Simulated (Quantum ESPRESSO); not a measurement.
# Monolayer T-MoS2: surface electronic structure, part 2 of 5

Wanted: the bands by layer, the work function or ionisation potential, and valence spectra of monolayer T-MoS2.

Quantum ESPRESSO 7.5; DFT, PBE, plane waves, ultrasoft GBRV pseudopotentials, scalar-relativistic.

So far. Step 2 (The crystal that the slab is cut from): The run ends at a pressure of 7.66 GPa, with forces up to 0.98 eV/Å.

## Step 3: Relaxing the atoms

System of this step: MoS2. The cell holds 3 atoms: 2 S and 1 Mo. Cell: a = 3.171 Å, b = 3.171 Å, c = 18.057 Å, α = 90.0°, β = 90.0°, γ = 120.0°. It derives from MoS2. How the cell was made: sheets cut from a layered crystal; 1 sheet. Regions: L1, 1 atom (1 S); L2, 1 atom (1 Mo); L3, 1 atom (1 S). Vacuum lies along c.

Levels and vacuum steps follow bond lengths, so the atoms are relaxed first. A dispersion term is on.

Input file relax.in:

```
&control
  calculation = 'relax'
  prefix = 'pes'
  outdir = './tmp'
  pseudo_dir = './pp'
  tprnfor = .true.
  nstep = 45
  forc_conv_thr = 0.00117
/
&system
  ibrav = 0
  nat = 3
  ntyp = 2
  ecutwfc = 40.0
  ecutrho = 200.0
  occupations = 'smearing'
  nbnd = 21
  smearing = 'fd'
  degauss = 0.00147
  vdw_corr = 'dft-d3'
  dftd3_version = 4
/
&electrons
  conv_thr = 3e-09
  mixing_beta = 0.3
  electron_maxstep = 120
  mixing_mode = 'local-TF'
/
&ions
/
ATOMIC_SPECIES
S 32.0600 s_pbe_v1.4.uspp.F.UPF
Mo 95.9500 mo_pbe_v1.uspp.F.UPF
CELL_PARAMETERS angstrom
 3.171000000 0.000000000 0.000000000
 -1.585500000 2.746166555 0.000000000
 0.000000000 0.000000000 18.057498333
ATOMIC_POSITIONS crystal
S 0.333333333 0.666666667 0.584660075
Mo 0.666666667 0.333333333 0.500000000
S 0.000000000 0.000000000 0.415339925
K_POINTS automatic
12 12 1 0 0 0
```

The run is started by

```sh
> OMP_NUM_THREADS=1 mpirun -n 8 pw.x -nk 8 -in relax.in > relax.out
```

The program printed:

```text
[banner, memory and clock lines left out]
Program PWSCF v.7.5 starts

          URL

     Message from routine setup:
     using ibrav=0 with symmetry is DISCOURAGED, use correct ibrav instead

     G-vector sticks info

     bravais-lattice index     =            0
     lattice parameter (alat)  =       5.9923  a.u.
     unit-cell volume          =    1061.1513 (a.u.)^3
     number of atoms/cell      =            3
     number of atomic types    =            2
     number of electrons       =        26.00
     number of Kohn-Sham states=           21
     kinetic-energy cutoff     =      40.0000  Ry
     charge density cutoff     =     200.0000  Ry
     scf convergence threshold =      3.0E-09
     mixing beta               =       0.3000
     number of iterations used =            8  local-TF  mixing
     energy convergence thresh.=      1.0E-04
     force convergence thresh. =      1.2E-03
     Exchange-correlation= SLA  PW   PBE  PBE
                           (   1   4   3   4   0   0   0)
     nstep                     =           45

     celldm(1)=   5.992322  celldm(2)=   0.000000  celldm(3)=   0.000000
     celldm(4)=   0.000000  celldm(5)=   0.000000  celldm(6)=   0.000000

     crystal axes: (cart. coord. in units of alat)
               a(1) = (   1.000000   0.000000   0.000000 )
               a(2) = (  -0.500000   0.866025   0.000000 )
               a(3) = (   0.000000   0.000000   5.694575 )

     reciprocal axes: (cart. coord. in units 2 pi/alat)
               b(1) = (  1.000000  0.577350 -0.000000 )
               b(2) = (  0.000000  1.154701  0.000000 )
               b(3) = (  0.000000 -0.000000  0.175606 )

     PseudoPot. # 1 for S  read from file:
     ./pp/s_pbe_v1.4.uspp.F.UPF
     Pseudo is Ultrasoft + core correction, Zval =  6.0
     Generated by new atomic code, or converted to UPF format
     Using radial grid of  907 points,  6 beta functions with:
                l(1) =   0
                l(2) =   0
                l(3) =   1
                l(4) =   1
                l(5) =   2
                l(6) =   2
     Q(r) pseudized with  8 coefficients,  rinner =    1.300   1.300   1.300
                                                       1.300   1.300

     PseudoPot. # 2 for Mo read from file:
     ./pp/mo_pbe_v1.uspp.F.UPF
     Pseudo is Ultrasoft + core correction, Zval = 14.0
     Generated by new atomic code, or converted to UPF format
     Using radial grid of  889 points,  6 beta functions with:
                l(1) =   0
                l(2) =   0
                l(3) =   1
                l(4) =   1
                l(5) =   2
                l(6) =   2
     Q(r) pseudized with  6 coefficients,  rinner =    1.000   1.000   1.000
                                                       1.000   1.000

     atomic species   valence    mass     pseudopotential
     S                 6.00    32.06000     S ( 1.00)
     Mo               14.00    95.95000     Mo( 1.00)

     12 Sym. Ops., with inversion, found ( 6 have fractional translation)

   Cartesian axes

     site n.     atom                  positions (alat units)
         1        S      tau(   1) = (  -0.0000000   0.5773503   3.3293908  )
         2        Mo     tau(   2) = (   0.5000000   0.2886751   2.8472877  )
         3        S      tau(   3) = (   0.0000000   0.0000000   2.3651845  )

     DFT-D3 Dispersion Correction (3-body terms):
       Reference C6 values for interpolation:

         atom   Coordination number   C6
         S          0.000           268.01
         S          0.995           261.99
         S          1.990           251.62
         Mo         0.000          1691.79
         Mo         1.942          1004.01
         Mo        11.056           674.22

       Values used:

         atom   Coordination number  R0_AB[au]  C6      C8
         S          3.664            3.128    251.62  12327.25
         Mo        10.063            3.547    674.22  77634.20
         S          3.664            3.128    251.62  12327.25

         Molecular C6 ( Ry / a.u.^6 ) =      3323.66

     number of k points=    19  Fermi-Dirac smearing, width (Ry)=  0.0015
                       cart. coord. in units 2pi/alat
        k(    1) = (   0.0000000   0.0000000   0.0000000), wk =   0.0138889
        k(    2) = (   0.0000000   0.0962250   0.0000000), wk =   0.0833333
        k(    3) = (   0.0000000   0.1924501   0.0000000), wk =   0.0833333
        k(    4) = (   0.0000000   0.2886751   0.0000000), wk =   0.0833333
        k(    5) = (   0.0000000   0.3849002   0.0000000), wk =   0.0833333
        k(    6) = (   0.0000000   0.4811252   0.0000000), wk =   0.0833333
        k(    7) = (   0.0000000  -0.5773503   0.0000000), wk =   0.0416667
        k(    8) = (   0.0833333   0.1443376   0.0000000), wk =   0.0833333
        k(    9) = (   0.0833333   0.2405626   0.0000000), wk =   0.1666667
        k(   10) = (   0.0833333   0.3367877   0.0000000), wk =   0.1666667
        k(   11) = (   0.0833333   0.4330127   0.0000000), wk =   0.1666667
        k(   12) = (   0.0833333   0.5292377   0.0000000), wk =   0.1666667
        k(   13) = (   0.1666667   0.2886751   0.0000000), wk =   0.0833333
        k(   14) = (   0.1666667   0.3849002   0.0000000), wk =   0.1666667
        k(   15) = (   0.1666667   0.4811252   0.0000000), wk =   0.1666667
        k(   16) = (   0.1666667   0.5773503   0.0000000), wk =   0.0833333
        k(   17) = (   0.2500000   0.4330127   0.0000000), wk =   0.0833333
        k(   18) = (   0.2500000   0.5292377   0.0000000), wk =   0.1666667
        k(   19) = (   0.3333333   0.5773503   0.0000000), wk =   0.0277778

     Dense  grid:    50859 G-vectors     FFT dimensions: (  27,  27, 160)

     Smooth grid:    36101 G-vectors     FFT dimensions: (  27,  27, 144)

     Initial potential from superposition of free atoms

     starting charge      25.9989, renormalised to      26.0000

     negative rho (up, down):  2.436E-03 0.000E+00
     Starting wfcs are   21 randomized atomic wfcs

     per-process dynamical memory:    56.5 Mb

     Self-consistent Calculation

     iteration #  1     ecut=    40.00 Ry     beta= 0.30
     Davidson diagonalization with overlap
     ethr =  1.00E-02,  avg # of iterations =  7.4

     Threshold (ethr) on eigenvalues was too large:
     Diagonalizing with lowered threshold

     Davidson diagonalization with overlap
     ethr =  3.60E-04,  avg # of iterations =  3.8

     negative rho (up, down):  1.381E-03 0.000E+00

     total energy              =    -187.75445094 Ry
     estimated scf accuracy    <       0.10644424 Ry

[...]
Forces acting on atoms (cartesian axes, Ry/au):

     atom    1 type  1   force =     0.00000000    0.00000000    0.00045022
     atom    2 type  2   force =     0.00000000    0.00000000    0.00000000
     atom    3 type  1   force =     0.00000000    0.00000000   -0.00045022

     Total force =     0.000637     Total SCF correction =     0.000004
     Energy error            =      3.6E-04 Ry
     Gradient error          =      4.5E-04 Ry/Bohr

     number of scf cycles    =   4
     number of bfgs steps    =   3

     energy             old  =    -187.7376697152 Ry
     energy             new  =    -187.7380250923 Ry

     CASE: energy            _new < energy            _old

     new trust radius        =       0.0014179326 bohr
     new conv_thr            =            3.0E-11 Ry

ATOMIC_POSITIONS (crystal)
S                0.3333333330        0.6666666670        0.5879104288
Mo               0.6666666670        0.3333333330        0.5000000000
S               -0.0000000000        0.0000000000        0.4120895712

     XML data file
     NEW-OLD atomic charge density approx. for the potential

[...]
per-process dynamical memory:    62.4 Mb

     Self-consistent Calculation

[...]
Threshold (ethr) on eigenvalues was too large:
     Diagonalizing with lowered threshold

[...]
total energy              =    -187.73802575 Ry
[...]
iteration #  2     ecut=    40.00 Ry     beta= 0.30
     Davidson diagonalization with overlap
     ethr =  1.15E-09,  avg # of iterations =  1.0

[...]
total energy              =    -187.73802574 Ry
     estimated scf accuracy    <       0.00000010 Ry

     iteration #  3     ecut=    40.00 Ry     beta= 0.30
     Davidson diagonalization with overlap
     ethr =  3.93E-10,  avg # of iterations =  1.2

     negative rho (up, down):  2.465E-03 0.000E+00

     total energy              =    -187.73802575 Ry
     estimated scf accuracy    <       0.00000001 Ry

     iteration #  4     ecut=    40.00 Ry     beta= 0.30
     Davidson diagonalization with overlap
     ethr =  4.00E-11,  avg # of iterations =  2.1

     negative rho (up, down):  2.465E-03 0.000E+00

     total energy              =    -187.73802575 Ry
     estimated scf accuracy    <          7.3E-10 Ry

     iteration #  5     ecut=    40.00 Ry     beta= 0.30
     Davidson diagonalization with overlap
     ethr =  2.82E-12,  avg # of iterations =  3.5

     negative rho (up, down):  2.465E-03 0.000E+00

     total energy              =    -187.73802575 Ry
     estimated scf accuracy    <          2.6E-10 Ry

     iteration #  6     ecut=    40.00 Ry     beta= 0.30
     Davidson diagonalization with overlap
     ethr =  1.01E-12,  avg # of iterations =  1.8

     negative rho (up, down):  2.465E-03 0.000E+00

     total energy              =    -187.73802575 Ry
     estimated scf accuracy    <          1.1E-10 Ry

     iteration #  7     ecut=    40.00 Ry     beta= 0.30
     Davidson diagonalization with overlap
     ethr =  4.35E-13,  avg # of iterations =  1.1

     negative rho (up, down):  2.465E-03 0.000E+00

     total energy              =    -187.73802575 Ry
     estimated scf accuracy    <          6.7E-11 Ry

     iteration #  8     ecut=    40.00 Ry     beta= 0.30
     Davidson diagonalization with overlap
     ethr =  2.56E-13,  avg # of iterations =  1.9

     negative rho (up, down):  2.464E-03 0.000E+00

     total energy              =    -187.73802575 Ry
     estimated scf accuracy    <          3.4E-11 Ry

     iteration #  9     ecut=    40.00 Ry     beta= 0.30
     Davidson diagonalization with overlap
     ethr =  1.30E-13,  avg # of iterations =  1.0

     negative rho (up, down):  2.463E-03 0.000E+00

     End of self-consistent calculation

[...]
k = 0.0000-0.5774 0.0000 (  4544 PWs)   bands (ev):

[...]
k = 0.0833 0.5292 0.0000 (  4547 PWs)   bands (ev):

[...]
4.6358   5.9669   6.8246   8.0502   8.4998

          k = 0.1667 0.2887 0.0000 (  4516 PWs)   bands (ev):

[...]
3.7634   6.2148   6.6197   7.2132   8.1785

          k = 0.1667 0.3849 0.0000 (  4528 PWs)   bands (ev):

[...]
4.2901   7.0598   7.3388   7.5948   7.9693

          k = 0.1667 0.4811 0.0000 (  4562 PWs)   bands (ev):

[...]
4.5461   7.0342   7.2224   8.1460   8.7143

          k = 0.1667 0.5774 0.0000 (  4574 PWs)   bands (ev):

   -61.3199 -35.6706 -35.4727 -35.3213 -12.6486 -12.1338  -6.1042  -4.9743
    -4.1563  -3.6820  -3.1786  -2.5093  -0.2096   1.4746   1.9868   3.0950
     4.5446   6.6767   7.2076   8.9530   9.1116

          k = 0.2500 0.4330 0.0000 (  4558 PWs)   bands (ev):

   -61.3222 -35.6311 -35.4862 -35.3258 -12.5729 -12.4442  -5.4921  -5.0763
    -3.8953  -3.7778  -3.5321  -2.5955   0.4383   0.5555   2.1426   2.6687
     4.5231   7.4182   7.7659   7.9070   8.5689

          k = 0.2500 0.5292 0.0000 (  4578 PWs)   bands (ev):

   -61.3186 -35.6343 -35.5255 -35.3188 -12.4657 -12.2226  -5.6392  -5.1119
    -4.2757  -3.7717  -3.4664  -2.8814   0.3900   1.0661   1.7984   3.0655
     4.3089   7.2163   7.7572   8.5912   9.5952

          k = 0.3333 0.5774 0.0000 (  4590 PWs)   bands (ev):

   -61.3173 -35.5878 -35.5878 -35.3163 -12.2868 -12.2868  -5.1772  -5.1772
    -4.9686  -3.4388  -3.4388  -3.3003   0.9351   0.9351   1.3271   3.6921
     3.6921   7.0929   8.7087   8.7087   9.1297

     the Fermi energy is     0.4648 ev

!    total energy              =    -187.73802575 Ry
     estimated scf accuracy    <          1.1E-11 Ry
     smearing contrib. (-TS)   =      -0.00018777 Ry
     internal energy E=F+TS    =    -187.73783798 Ry

     The total energy is F=E-TS. E is the sum of the following terms:
     one-electron contribution =    -957.68115070 Ry
     hartree contribution      =     479.76887920 Ry
     xc contribution           =     -36.25105899 Ry
     ewald contribution        =     326.49403743 Ry
     DFT-D3 Dispersion         =      -0.06854492 Ry

     convergence has been achieved in   9 iterations

     negative rho (up, down):  2.463E-03 0.000E+00

     Forces acting on atoms (cartesian axes, Ry/au):

     atom    1 type  1   force =     0.00000000    0.00000000    0.00001098
     atom    2 type  2   force =     0.00000000    0.00000000    0.00000000
     atom    3 type  1   force =     0.00000000   -0.00000000   -0.00001098

     Total force =     0.000016     Total SCF correction =     0.000000
     Energy error            =      6.6E-07 Ry
     Gradient error          =      1.1E-05 Ry/Bohr

     bfgs converged in   5 scf cycles and   4 bfgs steps
     (criteria: energy <  1.0E-04 Ry, force <  1.2E-03 Ry/Bohr)

     End of BFGS Geometry Optimization

     Final energy             =    -187.7380257488 Ry

     File ./tmp/pes.bfgs deleted, as requested
Begin final coordinates

ATOMIC_POSITIONS (crystal)
S                0.3333333330        0.6666666670        0.5879104288
Mo               0.6666666670        0.3333333330        0.5000000000
S               -0.0000000000        0.0000000000        0.4120895712
End final coordinates

     XML data file, charge density, pseudopotentials, collected wavefunctions

                                        0.00s GPU  (     642 calls)

Note: The following floating-point exceptions are signalling: IEEE_UNDERFLOW_FLAG
Note: The following floating-point exceptions are signalling: IEEE_UNDERFLOW_FLAG
Note: The following floating-point exceptions are signalling: IEEE_UNDERFLOW_FLAG
Note: The following floating-point exceptions are signalling: IEEE_UNDERFLOW_FLAG
Note: The following floating-point exceptions are signalling: IEEE_UNDERFLOW_FLAG
Note: The following floating-point exceptions are signalling: IEEE_UNDERFLOW_FLAG
Note: The following floating-point exceptions are signalling: IEEE_UNDERFLOW_FLAG
Note: The following floating-point exceptions are signalling: IEEE_UNDERFLOW_FLAG
```

It took 43 s on 8 MPI ranks of Arm Neoverse V2, shared host.

Step by step:

| step | energy less that of the first step (eV) | largest force (eV/Å) |
| --- | --- | --- |
| 1 | 0.0000 | 0.9469 |
| 2 | -0.0305 | 0.6194 |
| 3 | -0.0496 | 0.2741 |
| 4 | -0.0544 | 0.0116 |
| 5 | -0.0544 | 0.0003 |

The atoms that moved most (Å):

| atom | dx | dy | dz | length |
| --- | --- | --- | --- | --- |
| S1 | 0.000 | 0.000 | 0.059 | 0.059 |
| S3 | 0.000 | 0.000 | -0.059 | 0.059 |

The relaxed structure:

```
CELL_PARAMETERS angstrom
3.17100 0.00000 0.00000
-1.58550 2.74617 0.00000
0.00000 0.00000 18.05750
ATOMIC_POSITIONS crystal
S 0.33333 0.66667 0.58791
Mo 0.66667 0.33333 0.50000
S 0.00000 0.00000 0.41209
```

This step gave:

* free energy: -2554.3060 eV
* Fermi energy: 0.4648 eV

The relaxation ends 18 meV an atom lower, with a largest force of 2.8e-4 eV/Å.

[end of part 2 of 5]

[Logs are printed without paths, hosts, clocks, repeated set-up lines and the standing remarks that a program may print on its own settings, such as how far it seeks lower states.]

[Hosts, paths, dates, database ids (printed as entryN), source tags and the programs' standing remarks are cut or masked in the printed files.]

[Maps of the electrostatic potential energy from the unnamed code leave out the sawtooth potential of an applied field or a dipole correction, so their vacuum need not be flat; work functions include it.]
